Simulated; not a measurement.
# How many bands does the GW gap of FeS2 (Pa-3) need?

How do accuracy and time trade against each other in G0W0 on FeS2 (Pa-3)?

Program: an electronic-structure code. Level of theory: G0W0 on PBE, plane waves, PAW. Results are calculated unless marked as measured.

In doubt: one-shot GW on d or f shells is unsure (steps 2, 3, 4), so the values of those runs are not to be relied on.

**1. Starting point**

Symmetry: Pa-3, No. 205, cubic system. Conventional cell: a = 5.418 Å, b = 5.418 Å, c = 5.418 Å, α = 90.00°, β = 90.00°, γ = 90.00°. Nearest to Fe lie 6 S at 2.26 Å. Nearest to S lie 1 S at 2.16 Å and 3 Fe at 2.26 Å. Farther neighbours and most contacts between anions are not listed.

Structure file:

```cif
data_structure
_symmetry_space_group_name_H-M 'Pa-3'
_symmetry_Int_Tables_number 205
_cell_length_a 5.4178
_cell_length_b 5.4178
_cell_length_c 5.4178
_cell_angle_alpha 90.000
_cell_angle_beta 90.000
_cell_angle_gamma 90.000
_cell_volume 159.03
loop_
_atom_site_label
_atom_site_type_symbol
_atom_site_symmetry_multiplicity
_atom_site_Wyckoff_symbol
_atom_site_fract_x
_atom_site_fract_y
_atom_site_fract_z
_atom_site_occupancy
Fe1 Fe 4 a 0.00000 0.00000 0.00000 1
S1 S 8 c 0.38482 0.38482 0.38482 1
```

The cell and positions come from the Crystallography Open Database and are kept as given unless a step says otherwise.

**2. 535 empty bands, screening to 130 eV**

Now the one-shot GW correction: screening in the RPA, then the self-energy of the levels asked for. This step takes hard PAW files.

File input.yaml:

```yaml
crystal:
  lattice:
    - [5.4178, 0.0, 0.0]
    - [0.0, 5.4178, 0.0]
    - [0.0, 0.0, 5.4178]
  atoms:
    - { symbol: Fe, position: [0.0, 0.0, 0.0] }
    - { symbol: Fe, position: [0.5, 0.0, 0.5] }
    - { symbol: Fe, position: [0.5, 0.5, 0.0] }
    - { symbol: Fe, position: [0.0, 0.5, 0.5] }
    - { symbol: S, position: [0.38482, 0.38482, 0.38482] }
    - { symbol: S, position: [0.11518, 0.61518, 0.88482] }
    - { symbol: S, position: [0.88482, 0.11518, 0.61518] }
    - { symbol: S, position: [0.61518, 0.88482, 0.11518] }
    - { symbol: S, position: [0.61518, 0.61518, 0.61518] }
    - { symbol: S, position: [0.88482, 0.38482, 0.11518] }
    - { symbol: S, position: [0.11518, 0.88482, 0.38482] }
    - { symbol: S, position: [0.38482, 0.11518, 0.88482] }
kpoints:
  mp_grid: { grid: [4, 4, 4] }
hamiltonian:
  xc: pbe
  pseudopotentials: { kind: paw, source: dft }
scf:
  occupations: { method: fixed }
gw:
  n_empty_bands: 535
  ecut_chi: 130.0
  qp_bands: [v4, c4]
  qp_kpoints: band_edges
  screening: { model: contour_deformation }
```

The run is started by

```console
$ dft run input.yaml --threads 16 --pin off --max-ram 82944MiB --backend cuda --events-out ev --progress --plain --runs-dir out --devices 1 --max-vram 78GiB
```

Numbers of over 12 decimals in the logs are rounded to 6 here.

What it wrote:

```text
GPUs: using 1 of 1 available (devices: 1).
Engine: dft, aarch64-unknown-linux-gnu
Pseudopotentials: kind: paw
Pseudopotential: Fe, paw, valence charge 16, recommended cutoff 844 eV (normal), Fe.paw
Pseudopotential: S, paw, valence charge 6, recommended cutoff 510 eV (normal), S.paw
Functional definition: PBE
  parameter kappa = 0.804
  parameter beta = 0.066725
  exchange = pbe_x(kappa = kappa, mu = beta*pi^2/3)
  correlation = pbe_c(beta = beta)
[...]
Crystal: 12 atoms, lattice volume = 159.026 Å³
Basis set: ecut = 844 eV, 8829 PW (Γ)
Bands: 68, of which v1, the nominal top of the filled ones, is band 56 counted from 1 (55 counted from 0)
Symmetry: 24 space group operations
Space group: Pa-3 (ITA 205), of the structure as read, at distance tolerance 5.4e-5 Å
k-points: 11 of 64
Non-local potential: Fe, projectors of the file, l = 0: 3, l = 1: 3, l = 2: 3, l = 3: 2
Non-local potential: S, projectors of the file, l = 0: 2, l = 1: 2, l = 2: 2
PAW form: soft (Blöchl's): semilocal exchange-correlation on the pseudo side does not see the compensation charge
PAW one-centre angular grid: Fe, 590 points (default); XC on 64 Gauss nodes
PAW one-centre angular grid: S, 110 points (default); XC on 64 Gauss nodes
Initial density: superposition of atomic densities (chi_scale 0.1, normalization cell, long waves kept (reshape's long-wave potential 0.00 eV rms))
Initial wavefunctions: pseudopotential atomic-orbital guess
[...]
Functional: x = pbe(κ = 0.804, μ = 0.219515), c = pbe(β = 0.066725)
SCF iter   1: F=—  HF=-25175.330837 eV  |F-HF|=—  |Δ(HF+E_count)|=         —  Δρ=2.84e-1  dr2=1.68e2  ethr=3.10e-3  ⟨swp⟩=4.8  Hψ=2819  notcnv=0  defer=102
preconditioner: auto → Resta (q_TF=auto, 2.573 Å⁻¹)  ε∞=13.1  [insulator: Δε(μ)=0.232 eV  Ē_g=7.574 eV  n_scr=32 (ndim 8)  ℏωp=26.3 eV  f_vac=0.001  ε∞_Penn≈13.1]
SCF iter   2: F=—  HF=-25201.703843 eV  |F-HF|=—  |Δ(HF+E_count)|=    2.64e1  Δρ=4.50e-1  dr2=3.25e2  ethr=3.10e-3  ⟨swp⟩=5.8  Hψ=2086  notcnv=0  defer=98
SCF iter   3: F=—  HF=-25162.358315 eV  |F-HF|=—  |Δ(HF+E_count)|=    3.93e1  Δρ=1.96e-1  dr2=4.81e1  ethr=3.10e-3  ⟨swp⟩=4.4  Hψ=1838  notcnv=0  defer=84
SCF iter   4: F=—  HF=-25154.476340 eV  |F-HF|=—  |Δ(HF+E_count)|=    7.88e0  Δρ=4.85e-2  dr2=5.03e0  ethr=3.10e-3  ⟨swp⟩=3.8  Hψ=1810  notcnv=0  defer=84
SCF iter   5: F=—  HF=-25153.913712 eV  |F-HF|=—  |Δ(HF+E_count)|=   5.63e-1  Δρ=2.81e-2  dr2=4.30e-1  ethr=3.10e-3  ⟨swp⟩=2.6  Hψ=1160  notcnv=0  defer=88
SCF iter   6: F=—  HF=-25153.822778 eV  |F-HF|=—  |Δ(HF+E_count)|=   9.09e-2  Δρ=1.11e-2  dr2=2.08e-1  ethr=3.84e-4  ⟨swp⟩=2.4  Hψ=1196  notcnv=0  defer=94
[...]
SCF iter   9: F=—  HF=-25153.800057 eV  |F-HF|=—  |Δ(HF+E_count)|=   5.53e-5  Δρ=1.74e-4  dr2=1.76e-5  ethr=5.70e-7  ⟨swp⟩=2.1  Hψ=1106  notcnv=0  defer=101
SCF iter  10: F=—  HF=-25153.800057 eV  |F-HF|=—  |Δ(HF+E_count)|=   3.64e-7  Δρ=1.75e-5  dr2=3.20e-7  ethr=1.58e-8  ⟨swp⟩=2.0  Hψ=1176  notcnv=0  defer=84
SCF iter  11: F=-25153.800057 eV  HF=-25153.800057 eV  |F-HF|=1.52e-8  |Δ(HF+E_count)|=   1.33e-7  Δρ=6.76e-6  dr2=5.72e-8  ethr=8.93e-11  ⟨swp⟩=12.5  Hψ=3734  notcnv=0
SCF 1 converged in 11 iterations: F = -25153.800057 eV  dr2 = 5.72e-8
  greatest PAW one-centre occupation: 0.997 electrons in one spin orbital (limit 2), on the Fe atom at site 1 (counted from 0), in its partial waves of l = 0
[...]
NSCF: frozen V_eff on 11 k-points
the band table was solved once the SCF had ended and its energy, with any forces and stress, was formed, with the checks that follow a solve (3053 applications of the Hamiltonian). They found nothing against the state; the energy, forces and stress were not computed again (output.eigenvalues in the input reference)
[...]
NSCF: frozen V_eff on 11 k-points
G₀W₀ screening: q 1/11
[... further progress lines ...]
SCF converged after 11 iterations
Free energy (F): -25153.800057 eV
Harris-Foulkes:  -25153.800057 eV  (|F-HF|=1.52e-8)
Internal energy: -25153.800057 eV  (E = F + TS)
E sigma→0 (E₀):  -25153.800057 eV
Fermi energy:    12.849982 eV
--- Per-component energies (eV) ---
  E_band       = -911.969117
  E_kinetic    = 3255.696979
  E_local      = -14315.359656  (includes V_loc(G=0)·N_el)
[...]
3    60     14.7184   -19.5516    -4.1063   -24.2356  0.6956    15.3050    15.2960  root
     4    53     12.7196   -32.1404     5.1897   -27.4833  0.6516    13.2437    13.2522  root
     4    54     12.7196   -32.1404     5.1897   -27.4833  0.6516    13.2437    13.2522  root
     4    55     12.8010   -32.9154     5.2154   -28.2743  0.6512    13.3661    13.3753  root
     4    56     12.8010   -32.9154     5.2154   -28.2743  0.6512    13.3661    13.3753  root
     4    57     14.3841   -21.4712    -4.3666   -26.5452  0.6906    15.1027    15.0915  root
     4    58     14.3841   -21.4712    -4.3666   -26.5452  0.6906    15.1027    15.0915  root
     4    59     14.5170   -21.3578    -3.8646   -25.8738  0.6898    15.1786    15.1684  root
     4    60     14.5170   -21.3578    -3.8646   -25.8738  0.6898    15.1786    15.1684  root
     5    53     12.7242   -32.5870     5.1395   -28.0060  0.6518    13.2739    13.2827  root
     5    54     12.7242   -32.5870     5.1395   -28.0060  0.6518    13.2739    13.2827  root
     5    55     12.7623   -32.1491     5.0623   -27.6295  0.6525    13.2965    13.3049  root
     5    56     12.7623   -32.1491     5.0623   -27.6295  0.6525    13.2965    13.3049  root
     5    57     14.3454   -20.8806    -4.4831   -26.0484  0.6913    15.0408    15.0302  root
     5    58     14.3454   -20.8806    -4.4831   -26.0484  0.6913    15.0408    15.0302  root
     5    59     14.8293   -22.0985    -4.5256   -27.3095  0.6775    15.5306    15.5147  root
     5    60     14.8293   -22.0985    -4.5256   -27.3095  0.6775    15.5306    15.5147  root
     6    53     12.7350   -31.4501     5.0020   -26.9485  0.6566    13.2282    13.2354  root
     6    54     12.7350   -31.4501     5.0020   -26.9485  0.6566    13.2282    13.2354  root
     6    55     12.7350   -31.4501     5.0020   -26.9485  0.6566    13.2282    13.2354  root
     6    56     12.7350   -31.4501     5.0020   -26.9485  0.6566    13.2282    13.2354  root
     6    57     14.7169   -19.3173    -4.3929   -24.2900  0.6967    15.3059    15.2966  root
     6    58     14.7169   -19.3173    -4.3929   -24.2900  0.6967    15.3059    15.2966  root
     6    59     14.7169   -19.3173    -4.3929   -24.2900  0.6967    15.3059    15.2966  root
[...]
10    53     12.5159   -34.0677     5.8808   -28.8149  0.6308    13.1299    13.1439  root
    10    54     12.5159   -34.0677     5.8808   -28.8149  0.6308    13.1299    13.1439  root
    10    55     12.5159   -34.0677     5.8808   -28.8149  0.6308    13.1299    13.1439  root
    10    56     12.5159   -34.0677     5.8808   -28.8149  0.6308    13.1299    13.1439  root
    10    57     14.3109   -24.3775    -4.7760   -30.0179  0.6719    15.1937    15.1753  root
    10    58     14.3109   -24.3775    -4.7760   -30.0179  0.6719    15.1937    15.1753  root
    10    59     14.3109   -24.3775    -4.7760   -30.0179  0.6719    15.1937    15.1753  root
    10    60     14.3109   -24.3775    -4.7760   -30.0179  0.6719    15.1937    15.1753  root
```

Elapsed: 20 s, on 1 × NVIDIA GB200 (shared by 2 runs) with 16 threads of Arm Neoverse V2, shared host; peak memory 3.3 GiB; 59 s of CPU time.

Numbers from this step:

| Property | Result |
| --- | --- |
| bands summed | 591 |
| RPA ε∞ on this mesh (eigenvalues) | 19.96, 19.96, 19.96 |
| plane waves in the screening matrix | 515 |
| q-points in the mesh | 64 |
| G0W0 gap on the mesh | 0.1044 eV |
| k of the valence top | 0, 0, 0.25 |
| k of the conduction bottom | 0, 0, 0 |
| starting gap on the mesh | 0.6059 eV |
| Z at the valence top | 0.6388 |
| Z at the conduction bottom | 0.7664 |
| least direct G0W0 gap on the computed points | 0.1058 eV |

The gap on the mesh goes from 0.61 eV to 0.10 eV, a correction of −0.50 eV. Between the two edge states, bare exchange in place of the xc potential would open the gap by 9.28 eV, and correlation takes back 9.79 eV.

**3. 1098 empty bands, screening to 210 eV**

Bands and screening cutoff are moved together, since each hides the error of the other.

input.yaml, as its differences from that of step 2:

```diff
@@ -26,4 +26,4 @@
 gw:
-  n_empty_bands: 535
-  ecut_chi: 130.0
+  n_empty_bands: 1098
+  ecut_chi: 210.0
   qp_bands: [v4, c4]
```

What it wrote:

```text
GPUs: using 1 of 1 available (devices: 1).
[...]
Crystal: 12 atoms, lattice volume = 159.026 Å³
Basis set: ecut = 844 eV, 8829 PW (Γ)
Bands: 68, of which v1, the nominal top of the filled ones, is band 56 counted from 1 (55 counted from 0)
[... 1 set-up line as in the run before ...]
[...]
k-points: 11 of 64
[...]
SCF iter   1: F=—  HF=-25175.330837 eV  |F-HF|=—  |Δ(HF+E_count)|=         —  Δρ=2.84e-1  dr2=1.68e2  ethr=3.10e-3  ⟨swp⟩=4.8  Hψ=2819  notcnv=0  defer=102
[...]
SCF iter   6: F=—  HF=-25153.822778 eV  |F-HF|=—  |Δ(HF+E_count)|=   9.09e-2  Δρ=1.11e-2  dr2=2.08e-1  ethr=3.84e-4  ⟨swp⟩=2.4  Hψ=1196  notcnv=0  defer=94
[...]
SCF iter   9: F=—  HF=-25153.800057 eV  |F-HF|=—  |Δ(HF+E_count)|=   5.53e-5  Δρ=1.74e-4  dr2=1.76e-5  ethr=5.70e-7  ⟨swp⟩=2.1  Hψ=1106  notcnv=0  defer=101
[...]
SCF iter  11: F=-25153.800057 eV  HF=-25153.800057 eV  |F-HF|=1.52e-8  |Δ(HF+E_count)|=   1.33e-7  Δρ=6.76e-6  dr2=5.72e-8  ethr=8.93e-11  ⟨swp⟩=12.5  Hψ=3734  notcnv=0
SCF 1 converged in 11 iterations: F = -25153.800057 eV  dr2 = 5.72e-8
[...]
NSCF: frozen V_eff on 11 k-points
[...]
G₀W₀ screening: q 1/11
[... further progress lines ...]
SCF converged after 11 iterations
Free energy (F): -25153.800057 eV
[...]
Internal energy: -25153.800057 eV  (E = F + TS)
E sigma→0 (E₀):  -25153.800057 eV
Fermi energy:    12.849982 eV
[...]
3    60     14.7184   -19.5516    -4.3117   -24.2356  0.6903    15.0941    15.0906  root
     4    53     12.7196   -32.1404     5.0151   -27.4833  0.6438    13.0734    13.0776  root
     4    54     12.7196   -32.1404     5.0151   -27.4833  0.6438    13.0734    13.0776  root
     4    55     12.8010   -32.9154     5.0380   -28.2743  0.6433    13.1931    13.1979  root
     4    56     12.8010   -32.9154     5.0380   -28.2743  0.6433    13.1931    13.1979  root
     4    57     14.3841   -21.4712    -4.5912   -26.5452  0.6847    14.8716    14.8668  root
     4    58     14.3841   -21.4712    -4.5912   -26.5452  0.6847    14.8716    14.8668  root
     4    59     14.5170   -21.3578    -4.0745   -25.8738  0.6838    14.9629    14.9585  root
[...]
10    57     14.3109   -24.3775    -5.0221   -30.0179  0.6650    14.9381    14.9292  root
    10    58     14.3109   -24.3775    -5.0221   -30.0179  0.6650    14.9381    14.9292  root
    10    59     14.3109   -24.3775    -5.0221   -30.0179  0.6650    14.9381    14.9292  root
    10    60     14.3109   -24.3775    -5.0221   -30.0179  0.6650    14.9381    14.9292  root
```

The job ended after 58 s (1 × NVIDIA GB200 (shared by 2 runs) with 16 threads; peak memory 6.2 GiB; 2.5 min of CPU time).

This step gave:

```yaml
bands_summed: 1154
rpa_eps_infinity_on_this_mesh_eigenvalues: 19.92, 19.92, 19.92
plane_waves_in_the_screening_matrix: 1045
q_points_in_the_mesh: 64
g0w0_gap_on_the_mesh: 0.1403 eV
k_of_the_valence_top: 0, 0, 0.25
k_of_the_conduction_bottom: 0, 0, 0
starting_gap_on_the_mesh: 0.6059 eV
z_at_the_valence_top: 0.6307
z_at_the_conduction_bottom: 0.7656
least_direct_g0w0_gap_on_the_computed_points: 0.1414 eV
```

Against the run with 4×4×4 mesh, 535 empty bands, screening to 130 eV, hard PAW files, the gap moves by +0.04 eV.

**4. 2164 empty bands, screening to 330 eV**

input.yaml, as its differences from that of step 3:

```diff
@@ -26,4 +26,4 @@
 gw:
-  n_empty_bands: 1098
-  ecut_chi: 210.0
+  n_empty_bands: 2164
+  ecut_chi: 330.0
   qp_bands: [v4, c4]
```

What it wrote:

```text
GPUs: using 1 of 1 available (devices: 1).
[...]
Crystal: 12 atoms, lattice volume = 159.026 Å³
Basis set: ecut = 844 eV, 8829 PW (Γ)
Bands: 68, of which v1, the nominal top of the filled ones, is band 56 counted from 1 (55 counted from 0)
[... 1 set-up line as in the run before ...]
[...]
k-points: 11 of 64
[...]
4    59     14.5170   -21.3578    -4.2042   -25.8738  0.6784    14.8309    14.8288  root
[...]
10    57     14.3109   -24.3775    -5.1726   -30.0179  0.6586    14.7834    14.7787  root
    10    58     14.3109   -24.3775    -5.1726   -30.0179  0.6586    14.7834    14.7787  root
    10    59     14.3109   -24.3775    -5.1726   -30.0179  0.6586    14.7834    14.7787  root
    10    60     14.3109   -24.3775    -5.1726   -30.0179  0.6586    14.7834    14.7787  root
[key lines of the parts left out:]
SCF converged after 11 iterations
Free energy (F): -25153.800057 eV
Fermi energy:    12.849982 eV
```

Wall time 3.2 min (1 × NVIDIA GB200 (shared by 2 runs) with 16 threads); peak memory 15 GiB; 8.3 min of CPU time.

This step gave:

| Item | Value |
| --- | --- |
| bands summed | 2220 |
| RPA ε∞ on this mesh (eigenvalues) | 19.90, 19.90, 19.90 |
| plane waves in the screening matrix | 2109 |
| G0W0 gap on the mesh | 0.2096 eV |
| k of the valence top | 0, 0, 0.25 |
| k of the conduction bottom | 0, 0, 0 |
| starting gap on the mesh | 0.6059 eV |
| least direct G0W0 gap on the computed points | 0.2122 eV |

Against the run with 4×4×4 mesh, 1098 empty bands, screening to 210 eV, hard PAW files, the gap moves by +0.07 eV.

**5. Convergence and cost**

Times are wall times on 1 × NVIDIA GB200 (shared by 2 runs) with 16 threads of Arm Neoverse V2, shared host, good to a factor of about two.

```
 mesh     files            frequency  bands summed  cutoff (eV)  start (eV)  G0W0 (eV)     time  host memory (GiB)
4×4×4  hard PAW  contour deformation           591          130       0.606      0.104     20 s                3.3
4×4×4  hard PAW  contour deformation          1154          210       0.606      0.140     58 s                6.2
4×4×4  hard PAW  contour deformation          2220          330       0.606      0.210  3.2 min                 15
```

The parts of the quasiparticle energy at the two band edges (eV; QP = start + Σx + Σc − Vxc):

```
       run               edge  start      Σx     Σc     Vxc     Z     QP
 591 bands        valence top  12.84  -34.87   6.08  -29.41  0.64  13.47
 591 bands  conduction bottom  13.46  -10.48  -3.71  -14.30  0.77  13.57
1154 bands        valence top  12.84  -34.87   5.90  -29.41  0.63  13.29
1154 bands  conduction bottom  13.46  -10.48  -3.85  -14.30  0.77  13.43
2220 bands        valence top  12.84  -34.87   5.76  -29.41  0.62  13.15
2220 bands  conduction bottom  13.46  -10.48  -3.92  -14.30  0.77  13.36
```

**6. What came out**

| Quantity | Value |
| --- | --- |
| 591 bands, 130 eV | 0.104 eV |
| 1154 bands, 210 eV | 0.140 eV |
| 2220 bands, 330 eV | 0.210 eV |
| estimated limit in bands and cutoff | 0.28 eV |
| mesh and start | 4×4×4, PBE |

A line in one over the bands through the two highest rungs gives 0.28 eV, +0.08 eV from the top rung; the pair below gives 0.18 eV, so the estimate is still climbing. The rungs stand 0.18 eV (591 bands), 0.14 eV (1154 bands) and 0.08 eV (2220 bands) from it. From 591 to 2220 bands the gap moves by +0.11 eV while the time grows 9.5-fold. Σc changes by −0.31 eV at the valence top and −0.21 eV at the conduction bottom, so the levels themselves move more than the gap between them. Gaps are over the mesh's points; an edge off the mesh would be missed. The 4×4×4 mesh is coarse for this cell (its supercell is 22 Å along the shortest edge). The RPA ε∞ on it, from the PBE start, is 19.90; such meshes misread the long-range screening, most where the gap is narrow. The runs have no spin polarisation. For a closed low-spin shell that is the natural state; where a d or f shell is open it is a constraint, and the gap is then not the crystal's own. With d states at the gap, one-shot GW leans hard on its start.

[Paths, hosts, dates, memory and timing lines, banners, echoed tables and standing remarks are left out of the program output.]

[Logs are printed without paths, hosts, clocks, repeated set-up lines and the standing remarks that a program may print on its own settings, such as how far it seeks lower states.]

[Runs of the session that timed out or met a known fault of the program may be left out.]

[Cells called generated may have been cut or substituted from an entry of the Crystallography Open Database or the Materials Project.]

[Hosts, paths, dates, database ids (printed as entryN), source tags and the programs' standing remarks are cut or masked in the printed files.]
